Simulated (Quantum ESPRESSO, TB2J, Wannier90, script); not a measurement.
# TB2J couplings of NiPt against self-consistent energies, part 2 of 2

Aim: exchange couplings of NiPt from a Wannier model, and a test of them on the energies of other orders.

Quantum ESPRESSO, Wannier90 and TB2J; PBE, plane waves, collinear spins.

So far. Step 2 (Collinear state): The run ends ferromagnetic, in the typed pattern.

**7. Couplings by TB2J, mesh 11×11×11**

TB2J builds Green's functions from the two spin models and rotates the on-site exchange splitting of each magnetic atom.

On the command line:

```bash
$ OMP_NUM_THREADS=1 wann2J.py --posfile POSCAR --efermi 20.7313 --kmesh 11 11 11 --elements Ni --prefix_up w_up --prefix_down w_dn --emin -11.0 --nz 60 --rcut 8 --np 1 --output_path TB2J_results > tb2j.out
```

Numbers of over 12 decimals in the logs are rounded to 6 here.

The log of the run:

```text
TB2J version 0.9.22
Copyright (C) 2018-2026  TB2J group.
This software is distributed with the 2-Clause BSD License, without any warranty. For more details, see the LICENSE file delivered with this software.
Reading atomic structure from file ./POSCAR.
Reading Wannier90 hamiltonian: spin up.
Reading Wannier90 hamiltonian: spin down.
Starting to calculate exchange.
Using CPU for calculation.
starting to prepare eigenvalues and eigenvectors for 1331 k-points...
Finished preparing eigenvalues and eigenvectors.
starting to prepare eigenvalues and eigenvectors for 1331 k-points...
Finished preparing eigenvalues and eigenvectors.
A gap is found at -10.343406, set emin to it.
Green's function Calculation started.
All calculation finished. The results are in TB2J_results directory.
```

The first shells (meV; mean, least and largest); the sums below use all pairs:

```
 pair  distance (Å)  pairs     mean   least  largest
Ni-Ni         2.707      6     2.77    2.77     2.77
Ni-Ni         4.509      6    0.914   0.914    0.915
Ni-Ni         4.689      6    0.129   0.129    0.129
Ni-Ni         5.259      6    0.756   0.755    0.759
Ni-Ni         5.414      6    0.488   0.488    0.489
Ni-Ni         5.915     12   0.0937   0.093   0.0944
Ni-Ni         7.046     12    0.111   0.111    0.111
Ni-Ni         7.163     12  0.00203  0.0017   0.0023
```

A run on the coarser mesh 7×7×7 gave 2.83 meV for the first shell, close to this value; farther shells can move more.

**8. Order with parallel moments +**

Each order is converged on its own, with no rigid moments, to test what the couplings predict.

order.in

```
&control
  calculation = 'scf', prefix = 'w', outdir = './tmp', pseudo_dir = './pseudo'
/
&system
  ibrav = 0, nat = 2, ntyp = 2
  ecutwfc = 83
  occupations = 'smearing', smearing = 'fd', degauss = 0.003675
  nspin = 2
  starting_magnetization(1) = 0.083
/
&electrons
  conv_thr = 1e-07, mixing_beta = 0.25, mixing_mode = 'local-TF', electron_maxstep = 100
/
CELL_PARAMETERS angstrom
 1.35359984 0.78150123 4.22964535
 -1.35359984 0.78150123 4.22964535
 0.00000000 -1.56300247 4.22964535
ATOMIC_SPECIES
 Ni 1.0 Ni.upf
 Pt 1.0 Pt.upf
ATOMIC_POSITIONS crystal
 Ni 0.00000000 0.00000000 0.00000000
 Pt 0.50000000 0.50000000 0.50000000
K_POINTS automatic
 13 13 13 0 0 0
```

On the command line:

```bash
$ OMP_NUM_THREADS=1 mpirun -n 4 pw.x -nk 4 -in order.in > order.out
```

The log of the run:

```text
[excerpt: banner, timings and solver notes left out]
[banner, memory and clock lines left out]
     bravais-lattice index     =            0
     lattice parameter (alat)  =       8.5212  a.u.
     unit-cell volume          =     181.1639 (a.u.)^3
     number of atoms/cell      =            2
     number of atomic types    =            2
     number of electrons       =        36.00
[...]
xc contribution           =     -90.42547165 Ry
     ewald contribution        =    -416.63600835 Ry
     total magnetization       =     1.08 Bohr mag/cell
     absolute magnetization    =     1.20 Bohr mag/cell
     convergence has been achieved in  13 iterations
     XML data file, charge density, pseudopotentials, collected wavefunctions
                                        0.00s GPU  (    3978 calls)
                                        0.00s GPU  (    3978 calls)
[key lines of the parts left out:]
!    total energy              =    -596.77175277 Ry
the Fermi energy is    20.6974 ev
```

It took 3.4 min on 4 MPI ranks.

The typed signs were kept, and the largest moment is 0.85 μB.

**9. Order antiferro q=(0,0,1/2) +−**

The next order is run with the same settings on a mesh of roughly like spacing.

order.in

```
&control
  calculation = 'scf', prefix = 'w', outdir = './tmp', pseudo_dir = './pseudo'
/
&system
  ibrav = 0, nat = 4, ntyp = 3
  ecutwfc = 83
  occupations = 'smearing', smearing = 'fd', degauss = 0.003675
  nspin = 2
  starting_magnetization(1) = 0.083
  starting_magnetization(2) = -0.083
/
&electrons
  conv_thr = 1e-07, mixing_beta = 0.25, mixing_mode = 'local-TF', electron_maxstep = 100
/
CELL_PARAMETERS angstrom
 1.35359984 0.78150123 4.22964535
 -1.35359984 0.78150123 4.22964535
 0.00000000 -3.12600493 8.45929070
ATOMIC_SPECIES
 Ni1 1.0 Ni.upf
 Ni2 1.0 Ni.upf
 Pt 1.0 Pt.upf
ATOMIC_POSITIONS crystal
 Ni1 0.00000000 0.00000000 0.00000000
 Ni2 0.00000000 0.00000000 0.50000000
 Pt 0.50000000 0.50000000 0.25000000
 Pt 0.50000000 0.50000000 0.75000000
K_POINTS automatic
 13 13 7 0 0 0
```

The log of the run:

```text
[excerpt: banner, timings and solver notes left out]
[banner, memory and clock lines left out]
     bravais-lattice index     =            0
     lattice parameter (alat)  =       8.5212  a.u.
     unit-cell volume          =     362.3279 (a.u.)^3
     number of atoms/cell      =            4
     number of atomic types    =            3
     number of electrons       =        72.00
[...]
xc contribution           =    -180.82794790 Ry
     ewald contribution        =    -833.27201730 Ry
     total magnetization       =    -0.00 Bohr mag/cell
     absolute magnetization    =     0.87 Bohr mag/cell
     convergence has been achieved in  17 iterations
     XML data file, charge density, pseudopotentials, collected wavefunctions
                                        0.00s GPU  (    7342 calls)
                                        0.00s GPU  (    7342 calls)
[key lines of the parts left out:]
!    total energy              =   -1193.53331969 Ry
the Fermi energy is    20.6295 ev
```

Elapsed: 26 min, on 4 MPI ranks.

The typed signs were kept, and the largest moment is 0.41 μB.

**10. Prediction against energy**

With E = −Σ J e·e over ordered pairs, the couplings give each order's energy by summing J times the product of the signs. Wavevectors q are fractions of the reciprocal vectors of the primitive cell. Both columns are counted from the first order, in meV a magnetic atom.

| order | largest moment (μB) | self-consistent | from the couplings |
| --- | --- | --- | --- |
| ferro + | 0.85 | 0.0 | 0.0 |
| antiferro q=(0,0,1/2) +− | 0.41 | 69.3 | 37.8 |

**11. Summary of results**

- energy of antiferro q=(0,0,1/2) +− above the first order: 69.3 meV self-consistent, 37.8 meV from the couplings

What this shows: For antiferro q=(0,0,1/2) +− the couplings predict 37.8 meV and the self-consistent runs give 69.3 meV, a ratio of 0.55. The moment changes from 0.85 to 0.41 μB, so the two orders aren't linked by a rigid rotation alone. Of the orders run, ferro + lies lowest. The couplings reach to 7.5 Å, describe small rotations about one state, and rest on the on-site splitting alone; TB2J also has known faults with misplaced Wannier centres. Not compared: antiferro q=(0,1/2,1/2) +− (stopped at its time limit). Further orders were not tried. The cell comes from a database of computed structures and need not be a phase that has been made.

[Logs and program files are shortened in this print: banners, set-up blocks, solver, clock and traceback lines can be left out without a mark of their own.]

[Logs are printed without paths, hosts, clocks, repeated set-up lines and the standing remarks that a program may print on its own settings, such as how far it seeks lower states.]

[Hosts, paths, dates, database ids (printed as entryN), source tags and the programs' standing remarks are cut or masked in the printed files.]

[Where a cell is said to come from a database of computed structures, the database is the Materials Project.]

[Lattice constants of own cells that a recipe calls measured were typed without a cited source.]

[This study's Quantum ESPRESSO runs used version 7.5.]
